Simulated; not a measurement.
## KMnAs: which magnetic order is lowest

Aim: find out whether KMnAs carries moments, and which collinear order costs least.

Method: PBEsol; plane-wave spin-polarised DFT, collinear, default PAW files, self-consistent single point.

### 1. The starting structure

Symmetry: P4/nmm, No. 129, tetragonal system. The conventional cell has a = 4.372 Å, b = 4.372 Å, c = 7.975 Å, α = 90.00°, β = 90.00°, γ = 90.00°. K has 6 As at 3.40 to 4.13 Å and 4 Mn at 3.53 Å and 4 K at 3.94 Å nearest. Nearest to Mn lie 4 As at 2.58 Å and 4 Mn at 3.09 Å and 4 K at 3.53 Å. Nearest to As lie 4 Mn at 2.58 Å and 6 K at 3.40 to 4.13 Å and 4 As at 4.12 Å. Farther neighbours are not listed.

### 2. Order 1, typed as ferro ++

The density is converged from the given moments; the state reached depends on that start.

All moments start parallel, the simplest order.

input.yaml reads:

```yaml
crystal:
  lattice:
    - [4.371867, 0.0, 0.0]
    - [0.0, 4.371867, 0.0]
    - [0.0, 0.0, 7.974631]
  atoms:
    - { symbol: K, position: [0.5, 0.0, 0.652858] }
    - { symbol: K, position: [0.0, 0.5, 0.347142] }
    - { symbol: Mn, position: [0.5, 0.5, 0.0], spin: 3.5 }
    - { symbol: Mn, position: [0.0, 0.0, 0.0], spin: 3.5 }
    - { symbol: As, position: [0.5, 0.0, 0.170735] }
    - { symbol: As, position: [0.0, 0.5, 0.829265] }
magnetization:
  spin_polarized: true
kpoints:
  mp_grid: { grid: [8, 8, 4] }
hamiltonian:
  xc: pbesol
scf:
  occupations: { method: fermi_dirac, width: 0.1 }
  lower_state_search: "off"
checkpoint:
  write: ground.run
  compress: false
  write_wavefunctions: false
  write_every: 100000
```

The run is started by

```console
> dft run input.yaml --threads 4 --pin off --max-ram 8192MiB --backend cpu --events-out ev --progress --plain --runs-dir out
```

Numbers of over 12 decimals in the logs are rounded to 6 here.

Log:

```text
Engine: dft, aarch64-unknown-linux-gnu
Pseudopotentials: kind: paw
Pseudopotential: K, paw, valence charge 9, recommended cutoff 420 eV (normal), K.paw
Pseudopotential: Mn, paw, valence charge 15, recommended cutoff 420 eV (normal), Mn.paw
Pseudopotential: As, paw, valence charge 15, recommended cutoff 420 eV (normal), As.paw
Functional definition: PBEsol
  exchange = pbesol_x
  correlation = pbesol_c
Crystal: 6 atoms, lattice volume = 152.421 Å³
Basis set: ecut = 420 eV, 3043 PW (Γ)
Bands: 51, of which v1, the nominal top of the filled ones, is band 39 counted from 1 (38 counted from 0)
Symmetry: 16 space group operations
Space group: P4/nmm (ITA 129), of the structure as read, at distance tolerance 5.3e-5 Å
Magnetic group: BNS 129.411 (UNI 1071), of the structure as read, at distance tolerance 5.3e-5 Å
k-points: 45 of 256
Non-local potential: K, projectors of the file, l = 0: 3, l = 1: 2, l = 2: 2
Non-local potential: Mn, projectors of the file, l = 0: 3, l = 1: 2, l = 2: 3, l = 3: 1
Non-local potential: As, projectors of the file, l = 0: 2, l = 1: 2, l = 2: 3, l = 3: 1
PAW form: soft (Blöchl's): semilocal exchange-correlation on the pseudo side does not see the compensation charge
PAW frozen core: K, regenerated for the run's functional, and the local potential with it (the file was generated under x = pbe(κ = 0.804, μ = 0.219515), c = pbe(β = 0.066725))
PAW frozen core: Mn, regenerated for the run's functional, and the local potential with it (the file was generated under x = pbe(κ = 0.804, μ = 0.219515), c = pbe(β = 0.066725))
PAW frozen core: As, regenerated for the run's functional, and the local potential with it (the file was generated under x = pbe(κ = 0.804, μ = 0.219515), c = pbe(β = 0.066725))
PAW one-centre angular grid: K, 110 points (default); XC on 64 Gauss nodes
PAW one-centre angular grid: Mn, 590 points (default); XC on 64 Gauss nodes
PAW one-centre angular grid: As, 590 points (default); XC on 64 Gauss nodes
Initial density: superposition of atomic densities (chi_scale 0.1, normalization cell, long waves kept (reshape's long-wave potential 0.21 eV rms))
Starting moments: Σ|m| = 7 μB on 2 of 6 sites
Initial wavefunctions: pseudopotential atomic-orbital guess
Functional: x = pbesol(κ = 0.804, μ = 0.123457), c = pbesol(β = 0.046)
SCF iter   1: F=—  HF=-20399.446055 eV  |F-HF|=—  |Δ(HF+E_count)|=         —  Δρ=6.01e-2 (↑4.44e-2 ↓6.01e-2)  dr2=2.19e1  dr2_m=1.75e-1  M=5.778 μB ∫|m|=6.367 μB  β_m=0.30  ethr=3.10e-3  ⟨swp⟩=7.8  Hψ=17325  notcnv=0  defer=8
preconditioner: auto → Kerker (q_TF=auto, 2.440 Å⁻¹)  [metal: Δε(μ)=0.011 eV  Ē_g=9.926 eV  σ=0.100 eV  W_gap=0.03  n_scr=38 (ndim 8)  ℏωp=18.5 eV  f_vac=0.035  D(μ)=6.47/eV (n_scr^D=54)]
spin=Collinear: Kerker preconditioning applied to the charge; magnetization (m = ρ↑ − ρ↓) channel mixes plain (no charge-response kernel on spin).
SCF iter   2: F=—  HF=-20397.355521 eV  |F-HF|=—  |Δ(HF+E_count)|=    2.09e0  Δρ=2.50e-2 (↑1.79e-2 ↓2.50e-2)  dr2=2.97e0  dr2_m=7.83e-2  M=7.417 μB ∫|m|=7.726 μB  β_m=0.30  ethr=3.10e-3  ⟨swp⟩=3.1  Hψ=10215  notcnv=0  defer=141
Mixer restart at iter 2: flushing history
spin-set hold released at iteration 2 (the charge has settled, or the pull on large starting moments outlasts its swing): the magnetisation degrees of freedom join the quasi-Newton model from the next iteration; the mixer history was flushed
SCF iter   3: F=—  HF=-20396.932697 eV  |F-HF|=—  |Δ(HF+E_count)|=   4.23e-1  Δρ=1.37e-2 (↑1.37e-2 ↓1.28e-2)  dr2=1.01e0  dr2_m=9.44e-2  M=7.423 μB ∫|m|=7.755 μB  β_m=0.38  ethr=3.10e-3  ⟨swp⟩=2.9  Hψ=7024  notcnv=0  defer=89
SCF iter   4: F=—  HF=-20396.756487 eV  |F-HF|=—  |Δ(HF+E_count)|=   1.76e-1  Δρ=1.20e-2 (↑8.58e-3 ↓1.20e-2)  dr2=4.81e-1  dr2_m=8.11e-2  M=7.657 μB ∫|m|=7.979 μB  β_m=0.44  ethr=1.29e-3  ⟨swp⟩=2.2  Hψ=5601  notcnv=0  defer=89
SCF iter   5: F=—  HF=-20396.665248 eV  |F-HF|=—  |Δ(HF+E_count)|=   9.12e-2  Δρ=6.56e-3 (↑4.38e-3 ↓6.56e-3)  dr2=1.19e-1  dr2_m=3.06e-2  M=7.926 μB ∫|m|=8.246 μB  β_m=0.77  ethr=6.16e-4  ⟨swp⟩=3.4  Hψ=7705  notcnv=0  defer=95
SCF iter   6: F=—  HF=-20396.659332 eV  |F-HF|=—  |Δ(HF+E_count)|=   5.92e-3  Δρ=1.11e-3 (↑7.82e-4 ↓1.11e-3)  dr2=1.29e-2  dr2_m=2.51e-4  M=8.129 μB ∫|m|=8.442 μB  β_m=0.68  ethr=1.53e-4  ⟨swp⟩=2.9  Hψ=8666  notcnv=0  defer=96
SCF iter   7: F=—  HF=-20396.655756 eV  |F-HF|=—  |Δ(HF+E_count)|=   3.58e-3  Δρ=4.83e-4 (↑3.66e-4 ↓4.83e-4)  dr2=2.09e-3  dr2_m=6.13e-5  M=8.105 μB ∫|m|=8.421 μB  β_m=0.84  ethr=1.66e-5  ⟨swp⟩=2.0  Hψ=7474  notcnv=0  defer=95
SCF iter   8: F=—  HF=-20396.655971 eV  |F-HF|=—  |Δ(HF+E_count)|=   2.15e-4  Δρ=2.30e-4 (↑2.30e-4 ↓1.36e-4)  dr2=3.07e-4  dr2_m=1.94e-5  M=8.097 μB ∫|m|=8.412 μB  β_m=0.92  ethr=2.68e-6  ⟨swp⟩=2.3  Hψ=6482  notcnv=0  defer=95
SCF iter   9: F=—  HF=-20396.656088 eV  |F-HF|=—  |Δ(HF+E_count)|=   1.16e-4  Δρ=2.02e-4 (↑2.02e-4 ↓9.27e-5)  dr2=1.21e-4  dr2_m=4.66e-6  M=8.091 μB ∫|m|=8.406 μB  β_m=0.96  ethr=3.93e-7  ⟨swp⟩=2.2  Hψ=5949  notcnv=0  defer=95
SCF iter  10: F=—  HF=-20396.656090 eV  |F-HF|=—  |Δ(HF+E_count)|=   2.48e-6  Δρ=4.96e-5 (↑3.67e-5 ↓4.96e-5)  dr2=1.74e-5  dr2_m=2.45e-7  M=8.086 μB ∫|m|=8.402 μB  β_m=0.98  ethr=1.56e-7  ⟨swp⟩=2.1  Hψ=5811  notcnv=0  defer=95
SCF iter  11: F=—  HF=-20396.656089 eV  |F-HF|=—  |Δ(HF+E_count)|=   1.33e-6  Δρ=2.84e-5 (↑2.30e-5 ↓2.84e-5)  dr2=8.39e-6  dr2_m=2.97e-8  M=8.086 μB ∫|m|=8.402 μB  β_m=0.99  ethr=2.23e-8  ⟨swp⟩=1.1  Hψ=4567  notcnv=0  defer=94
SCF iter  12: F=—  HF=-20396.656089 eV  |F-HF|=—  |Δ(HF+E_count)|=   2.28e-7  Δρ=7.19e-6 (↑7.19e-6 ↓6.82e-6)  dr2=4.28e-7  dr2_m=4.88e-8  M=8.087 μB ∫|m|=8.402 μB  β_m=0.99  ethr=1.08e-8  ⟨swp⟩=1.8  Hψ=4824  notcnv=0  defer=94
iter 13 met the thresholds in force, and the SCF goes on: an eigenvalue changes by 0.98 meV, over its tolerance of 0.50 meV (output.eigenvalues, Limitations)
SCF iter  13: F=-20396.656089 eV  HF=-20396.656089 eV  |F-HF|=3.22e-8  |Δ(HF+E_count)|=   4.13e-8  Δρ=2.12e-6 (↑2.11e-6 ↓2.12e-6)  dr2=5.67e-8  dr2_m=2.30e-9  M=8.087 μB ∫|m|=8.402 μB  β_m=0.98  ethr=1.28e-10  ⟨swp⟩=2.9  Hψ=9233  notcnv=0
SCF iter  14: F=-20396.656089 eV  HF=-20396.656089 eV  |F-HF|=1.38e-9  |Δ(HF+E_count)|=   3.90e-9  Δρ=1.12e-6 (↑8.42e-7 ↓1.12e-6)  dr2=6.30e-9  dr2_m=7.52e-10  M=8.087 μB ∫|m|=8.402 μB  ethr=7.27e-11  ⟨swp⟩=7.7  Hψ=16397  notcnv=0
SCF 1 converged in 14 iterations: F = -20396.656089 eV  dr2 = 6.30e-9
  greatest PAW one-centre occupation: 1.002 electrons in one spin orbital (limit 2), on the Mn atom at site 3 (counted from 0), in its partial waves of l = 1
SCF converged after 14 iterations
an eigenvalue changed by more than its tolerance at an iteration that met the thresholds in force, so the SCF went on 1 time: the last check found none over its tolerance
Magnetization: 8.0870 μB (43.0435 up, 34.9565 down)
Absolute magnetization: 8.4047 μB (∫|ρ↑−ρ↓|, with the PAW one-centre terms)
Spin contamination: 0.1896 ħ² per cell (⟨S²⟩ above its minimum at these occupations)
Per-site moments (μB) at R_I (Å): [(0.040115, 1.401022), (0.040115, 1.401022), (3.612182, 1.062307), (3.612182, 1.062307), (-0.050073, 1.062307), (-0.050073, 1.062307)]
Free energy (F): -20396.656089 eV
Harris-Foulkes:  -20396.656089 eV  (|F-HF|=1.38e-9)
Internal energy: -20396.526429 eV  (E = F + TS)
E sigma→0 (E₀):  -20396.591259 eV
Entropy (-TS):   -0.129659 eV (-21.610 meV/atom)
Fermi energy:    8.016482 eV
--- Per-component energies (eV) ---
  E_band       = -1366.169214
  E_kinetic    = 1316.914208
  E_local      = -12910.199419  (includes V_loc(G=0)·N_el)
  E_nonlocal   = -807.778488
  E_hartree    = 6006.638463
  E_xc         = -645.643372
  E_vxc        = -770.254749  (∫ρ·V_xc dr)
  E_paw        = -7660.774225  (= ΣΔE_a)
  E_vpaw       = -208.124369  (= ΣTr[D̂ρ^β])
  E_aug_tail   = -0.000011  (compensation charges beyond the density's cutoff)
  E_ewald      = -5698.171513
  E_core_change = 2.487928  (= ΣΔE_core)
  E_smearing   = -0.129659  (= −TS)
  E_closure    = -0.000000  (closes the sum)
  Σ components = -20396.656089   (vs F -20396.656089, Δ=0.00e0)
```

Run time: 13 s. Hardware: 4 threads of Arm Neoverse V2, shared host; peak memory 0.8 GiB; 49 s of CPU time.

The column dr2 measures how far the density is from self-consistency, as an energy; F and HF (Harris–Foulkes) agree once it is small.

Site moment by atom:

```
atom  site moment (μB)
  K1              0.04
  K2              0.04
 Mn3              3.61
 Mn4              3.61
 As5             -0.05
 As6             -0.05
```

The run ends ferromagnetic, with moments up to 3.61 μB.

### 3. Run 2 (antiferro +−)

Opposed moments come next; the k mesh has the same density, so that energies compare.

Edit input.yaml of step 2 so:

```diff
@@ -9,3 +9,3 @@
     - { symbol: Mn, position: [0.5, 0.5, 0.0], spin: 3.5 }
-    - { symbol: Mn, position: [0.0, 0.0, 0.0], spin: 3.5 }
+    - { symbol: Mn, position: [0.0, 0.0, 0.0], spin: -3.5 }
     - { symbol: As, position: [0.5, 0.0, 0.170735] }
```

Log:

```text
[...]
Crystal: 6 atoms, lattice volume = 152.421 Å³
Basis set: ecut = 420 eV, 3043 PW (Γ)
Bands: 51, of which v1, the nominal top of the filled ones, is band 39 counted from 1 (38 counted from 0)
Symmetry: 8 space group operations
[...]
k-points: 45 of 256 (time reversal used)
[...]
Starting moments: Σ|m| = 7 μB on 2 of 6 sites
Starting magnetic order: antiferromagnet; an inversion exchanges its spin sublattices: spin-degenerate at every k-point
[...]
SCF iter   1: F=—  HF=-20399.821278 eV  |F-HF|=—  |Δ(HF+E_count)|=         —  Δρ=4.87e-2 (↑4.87e-2 ↓4.87e-2)  dr2=1.86e1  dr2_m=7.37e-2  M=0.000 μB ∫|m|=6.563 μB  β_m=0.30  ethr=3.10e-3  ⟨swp⟩=7.4  Hψ=17435  notcnv=0  defer=36
[...]
SCF iter   2: F=—  HF=-20398.005456 eV  |F-HF|=—  |Δ(HF+E_count)|=    1.82e0  Δρ=2.18e-2 (↑2.18e-2 ↓2.18e-2)  dr2=2.48e0  dr2_m=1.67e-1  M=-0.000 μB ∫|m|=7.739 μB  β_m=0.30  ethr=3.10e-3  ⟨swp⟩=3.1  Hψ=10270  notcnv=0  defer=134
[...]
spin=Collinear: Resta preconditioning applied to the charge; magnetization (m = ρ↑ − ρ↓) channel mixes plain (no charge-response kernel on spin).
[...]
SCF iter   3: F=—  HF=-20397.606444 eV  |F-HF|=—  |Δ(HF+E_count)|=   3.99e-1  Δρ=1.41e-2 (↑1.41e-2 ↓1.41e-2)  dr2=8.82e-1  dr2_m=1.36e-1  M=0.000 μB ∫|m|=7.687 μB  β_m=0.36  ethr=3.10e-3  ⟨swp⟩=3.2  Hψ=6981  notcnv=0  defer=114
[...]
SCF iter  13: F=-20397.443206 eV  HF=-20397.443206 eV  |F-HF|=1.52e-8  |Δ(HF+E_count)|=   2.08e-8  Δρ=2.01e-6 (↑1.98e-6 ↓2.01e-6)  dr2=1.96e-8  dr2_m=2.73e-10  M=-0.000 μB ∫|m|=8.247 μB  ethr=1.28e-10  ⟨swp⟩=2.0  Hψ=8436  notcnv=0
SCF 1 converged in 13 iterations: F = -20397.443206 eV  dr2 = 1.96e-8
[...]
SCF converged after 13 iterations
Magnetization: -0.0000 μB (39.0000 up, 39.0000 down)
Absolute magnetization: 8.2517 μB (∫|ρ↑−ρ↓|, with the PAW one-centre terms)
[...]
Per-site moments (μB) at R_I (Å): [(2.4617245862764884e-8, 1.401022), (2.4617246271229092e-8, 1.401022), (3.666686, 1.062307), (-3.666686, 1.062307), (2.6089874426229755e-8, 1.062307), (2.608987448557647e-8, 1.062307)]
Free energy (F): -20397.443206 eV
[...]
Internal energy: -20397.434773 eV  (E = F + TS)
E sigma→0 (E₀):  -20397.438989 eV
Entropy (-TS):   -0.008433 eV (-1.406 meV/atom)
Fermi energy:    8.050914 eV
[...]
```

Wall time 16 s (4 threads); peak memory 0.77 GiB.

Site moment by atom:

| atom | site moment (μB) |
| --- | --- |
| K1 | 0.00 |
| K2 | 0.00 |
| Mn3 | 3.67 |
| Mn4 | -3.67 |
| As5 | 0.00 |
| As6 | 0.00 |

The run ends antiferromagnetic, with moments up to 3.67 μB, 131 meV an atom below the first run in free energy.

### 4. Order 3, typed as antiferro q=(1/2,1/2,0) +−+−

Wavevectors q are in fractions of the reciprocal vectors of the first cell as typed.

The cell is doubled to 12 atoms to hold this order.

input.yaml, the sections that differ from step 3:

```yaml
crystal:
  lattice:
    - [8.743734, 0.0, 0.0]
    - [4.371867, 4.371867, 0.0]
    - [0.0, 0.0, 7.974631]
  atoms:
    - { symbol: K, position: [0.25, 0.0, 0.652858] }
    - { symbol: K, position: [0.75, 0.0, 0.652858] }
    - { symbol: K, position: [0.75, 0.5, 0.347142] }
    - { symbol: K, position: [0.25, 0.5, 0.347142] }
    - { symbol: Mn, position: [0.0, 0.5, 0.0], spin: 3.5 }
    - { symbol: Mn, position: [0.5, 0.5, 0.0], spin: -3.5 }
    - { symbol: Mn, position: [0.0, 0.0, 0.0], spin: 3.5 }
    - { symbol: Mn, position: [0.5, 0.0, 0.0], spin: -3.5 }
    - { symbol: As, position: [0.25, 0.0, 0.170735] }
    - { symbol: As, position: [0.75, 0.0, 0.170735] }
    - { symbol: As, position: [0.75, 0.5, 0.829265] }
    - { symbol: As, position: [0.25, 0.5, 0.829265] }
kpoints:
  mp_grid: { grid: [4, 8, 4] }
# magnetization, hamiltonian, scf, checkpoint: as in step 3
```

Log:

```text
[...]
Crystal: 12 atoms, lattice volume = 304.842 Å³
Basis set: ecut = 420 eV, 6063 PW (Γ)
Bands: 102, of which v1, the nominal top of the filled ones, is band 78 counted from 1 (77 counted from 0)
[... 1 set-up line as in the run before ...]
[...]
k-points: 39 of 128
[...]
Starting moments: Σ|m| = 14 μB on 4 of 12 sites
[...]
Free energy (F): -40794.358455 eV
[...]
Internal energy: -40794.327210 eV  (E = F + TS)
E sigma→0 (E₀):  -40794.342833 eV
Entropy (-TS):   -0.031244 eV (-2.604 meV/atom)
Fermi energy:    8.019334 eV
[...]
[key lines of the parts left out:]
SCF converged after 14 iterations
Magnetization: 0.0000 μB (78.0000 up, 78.0000 down)
```

It took 24 s on 4 threads; peak memory 2 GiB.

Site moment by atom:

| atom | site moment (μB) |
| --- | --- |
| K1 | 0.00 |
| K2 | 0.00 |
| K3 | 0.00 |
| K4 | 0.00 |
| Mn5 | 3.68 |
| Mn6 | -3.68 |
| Mn7 | 3.68 |
| Mn8 | -3.68 |
| As9 | 0.00 |
| As10 | 0.00 |
| As11 | 0.00 |
| As12 | 0.00 |

The run ends antiferromagnetic, with moments up to 3.68 μB, 87.2 meV an atom below the first run in free energy.

### 5. Run 4 (antiferro q=(0,1/2,0) +−+−)

A self-consistent run from these starting moments shows which magnetic state they lead to.

The cell is doubled to 12 atoms to hold this order.

This run holds the same structure in another cell (a 8.744 → 4.372 Å, b 6.183 → 8.744 Å, γ 45.0 → 90.0°).

input.yaml, the sections that differ from step 4:

```yaml
crystal:
  lattice:
    - [4.371867, 0.0, 0.0]
    - [0.0, 8.743734, 0.0]
    - [0.0, 0.0, 7.974631]
  atoms:
    - { symbol: K, position: [0.5, 0.0, 0.652858] }
    - { symbol: K, position: [0.5, 0.5, 0.652858] }
    - { symbol: K, position: [0.0, 0.25, 0.347142] }
    - { symbol: K, position: [0.0, 0.75, 0.347142] }
    - { symbol: Mn, position: [0.5, 0.25, 0.0], spin: 3.5 }
    - { symbol: Mn, position: [0.5, 0.75, 0.0], spin: -3.5 }
    - { symbol: Mn, position: [0.0, 0.0, 0.0], spin: 3.5 }
    - { symbol: Mn, position: [0.0, 0.5, 0.0], spin: -3.5 }
    - { symbol: As, position: [0.5, 0.0, 0.170735] }
    - { symbol: As, position: [0.5, 0.5, 0.170735] }
    - { symbol: As, position: [0.0, 0.25, 0.829265] }
    - { symbol: As, position: [0.0, 0.75, 0.829265] }
kpoints:
  mp_grid: { grid: [8, 4, 4] }
# magnetization, hamiltonian, scf, checkpoint: as in step 4
```

Log:

```text
[...]
Crystal: 12 atoms, lattice volume = 304.842 Å³
Basis set: ecut = 420 eV, 6021 PW (Γ)
Bands: 102, of which v1, the nominal top of the filled ones, is band 78 counted from 1 (77 counted from 0)
Symmetry: 4 space group operations
[...]
k-points: 50 of 128
[...]
Starting moments: Σ|m| = 14 μB on 4 of 12 sites
[...]
Free energy (F): -40794.129068 eV
[...]
Internal energy: -40793.998642 eV  (E = F + TS)
E sigma→0 (E₀):  -40794.063855 eV
Entropy (-TS):   -0.130426 eV (-10.869 meV/atom)
Fermi energy:    8.060003 eV
[...]
[key lines of the parts left out:]
SCF converged after 14 iterations
Magnetization: 0.0000 μB (78.0000 up, 78.0000 down)
```

Wall time 23 s (4 threads); peak memory 2.1 GiB; 92 s of CPU time.

The run ends antiferromagnetic, with moments up to 3.69 μB, 68.1 meV an atom below the first run in free energy.

### 6. Ranking

Lowest of the starts tried; no proof of the ground state. Ranking, by row:

| typed order | final state | order kept | energy over the lowest (meV an atom) | energy (meV a magnetic atom) | largest moment (μB) | net moment (μB a cell) | atoms |
| --- | --- | --- | --- | --- | --- | --- | --- |
| antiferro +- | antiferromagnetic | yes | 0 | 0 | 3.667 | 0 | 6 |
| antiferro q=(1/2,1/2,0) +-+- | antiferromagnetic | yes | 44 | 132 | 3.682 | 0 | 12 |
| antiferro q=(0,1/2,0) +-+- | antiferromagnetic | yes | 63.11 | 189.3 | 3.691 | 0 | 12 |
| ferro ++ | ferromagnetic | yes | 131.2 | 393.6 | 3.612 | 8.087 | 6 |

### 7. Do the couplings give these energies?

Couplings from a run on the lowest state (constrained moments), the nearest shells, then any above a tenth of the largest J:

```csv
pair,distance (Å),mean J (meV),range within the shell (meV)
Mn–Mn,3.09,-58.4,0
Mn–Mn,4.37,-19.0,0
Mn–Mn,6.18,0.397,0
Mn–Mn,6.91,0.167,0
Mn–Mn,7.97,0.061,0
Mn–Mn,8.55,-0.0293,0
Mn–Mn,8.74,0.0808,0
Mn–Mn,9.09,-0.0294,0
```

With E = −Σ J e·e over ordered pairs, summed pair by pair out to 11.15 Å, the orders cost (meV a magnetic atom):

```csv
typed order,self-consistent,from the couplings
antiferro +-,0.0,0.0
"antiferro q=(1/2,1/2,0) +-+-",132.0,79.9
"antiferro q=(0,1/2,0) +-+-",189.3,157.6
ferro ++,393.6,465.7
```

### 8. Summary of results

```
lowest state found                : antiferromagnetic (typed antiferro +−)
largest site moment in that state : 3.67 μB
net moment a cell in that state   : 0 μB
next state                        : antiferromagnetic, 132 meV a magnetic atom higher
```

In words: Of the runs that finished, the antiferromagnetic state from the start «antiferro +−» lies lowest, with moments up to 3.67 μB, 132 meV a magnetic atom below the next, another antiferromagnetic state. The moments on Mn change by no more than 3 % between the orders, so they keep their size. The couplings rank the orders as the self-consistent runs do; the largest miss is 72.1 meV, on an order at 394 meV.

**Limits.** Only free energies at a smearing of 0.1 eV are compared; with states at the Fermi level the differences shift at zero width. Only 4 distinct end states were reached, which is no proof of the ground state: further patterns and wavevectors are not in the ranking. The cell is a computed entry of a database, at its computed volume; whether it is the phase that this substance takes at low temperature was not checked, so the results belong to this structure alone. The program's own search for lower states was off in the run that this rests on.

[Logs and program files are shortened in this print: banners, set-up blocks, solver, clock and traceback lines can be left out without a mark of their own.]

[Logs are printed without paths, hosts, clocks, repeated set-up lines and the standing remarks that a program may print on its own settings, such as how far it seeks lower states.]

[Hosts, paths, dates, database ids (printed as entryN), source tags and the programs' standing remarks are cut or masked in the printed files.]

[Where a cell is said to come from a database of computed structures, the database is the Materials Project.]
